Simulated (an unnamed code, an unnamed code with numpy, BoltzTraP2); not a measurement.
## BaGaSnH: Seebeck coefficient, 300 K against p-type doping, fitted and tested on a withheld row

System: BaGaSnH, 1 Ba, 1 Ga, 1 Sn and 1 H in the cell, space group P3m1. Cell as run: a = 4.530, b = 4.530, c = 5.215 Å, angles 90.0, 90.0, 120.0°, 4 atoms. From the study “Band extrema and thermoelectric coefficients of BaGaSnH”.

Method: DFT PBEsol, scalar-relativistic, plane waves, PAW (unnamed code). Settings shared by all rows: cutoff 420 eV. At 300 K and 1e18 cm⁻³ the holes give a Lorenz number of 2.19e-8 V²/K², against 1.86e-8 for one parabolic band: non-parabolic or further bands raise it, and so does an edge that the interpolation resolves poorly, so the value is rough. The order of the valleys is fragile: by their volume potentials in PBEsol the M valley drops below the A valley at a volume change of about -4.7 %. Semilocal functionals usually give gaps that are too small, and light masses that are too light along with them. Spin–orbit coupling is left out, which can shift and split bands of the heavier elements.

Boltzmann transport in rigid bands with a constant relaxation time, without phonon drag. Mean of the diagonal.

The table, with one value held back:

| p-type doping (cm⁻³) | Seebeck coefficient, 300 K (μV/K) |
| --- | --- |
| 1.000e17 | 586.5 |
| 1.000e18 | 398.2 |
| 3.000e18 | ? |
| 1.000e19 | 218.4 |
| 3.000e19 | 153.4 |
| 1.000e20 | 103.3 |
| 3.000e20 | 65.7 |
| 1.000e21 | 40.0 |

What Seebeck coefficient, 300 K should the row at p-type doping = 3.000e18 cm⁻³ hold? Fit a suitable law to the other rows.

**Law.** For a non-degenerate semiconductor the Seebeck coefficient moves by (k/e) ln 10 = 198 μV/K for each decade of carriers, a straight line in log10 n. Only rows with |S| over 200 μV/K (a picked bound, near the onset of degeneracy) and past any maximum of |S| are used. In symbols, S = c0 + c1 log10 n, with Seebeck coefficient, 300 K in μV/K.

**Fit.** Least squares on 3 rows: the means are 18 for log10 n and 401.033 for the value; the sums about the means are Sxx = 2 and Sxy = -368.1. So c1 = Sxy/Sxx = -184.05 and c0 = 401.033 − c1 × 18 = 3713.93.

| p-type doping (cm⁻³) | log10 n | computed | fit | computed − fit |
| --- | --- | --- | --- | --- |
| 1.000e17 | 17 | 586.5 | 585.08 | 1.42 |
| 1.000e18 | 18 | 398.2 | 401.03 | -2.83 |
| 1.000e19 | 19 | 218.4 | 216.98 | 1.42 |

The slope is -184 μV/K a decade, 93 % of the non-degenerate 198.

**Prediction.** At p-type doping = 3.000e18 cm⁻³, log10 n = 18.477, so the law predicts 313.24 μV/K. The computed value is 308.1 μV/K, 5.14 below the prediction (1.6 % of it). The row lies between fitted rows, so this is an interpolation.

Wall times in the study that this comes from, which may hold more runs than are used here (unnamed code, PBEsol, BaGaSnH, 4 atoms, cutoff 420 eV), all on 2 threads of AMD EPYC 9R45 (Zen 5), shared host:

| run | k-mesh | dense mesh | runs | wall time |
| --- | --- | --- | --- | --- |
| SCF | 6×6×4 | – | 1 | 1.2 s |
| cell relaxation | 9×9×8 | – | 2 | 16 to 30 s each |
| SCF, dense-mesh levels and bands, from a saved state | 9×9×8 | 18×18×12 | 1 | 16 s |
| SCF and states at listed k-points, from a saved state | 9×9×8 | – | 1 | 10 s |

[Hosts, paths, dates, database ids (printed as entryN), source tags and the programs' standing remarks are cut or masked in the printed files.]
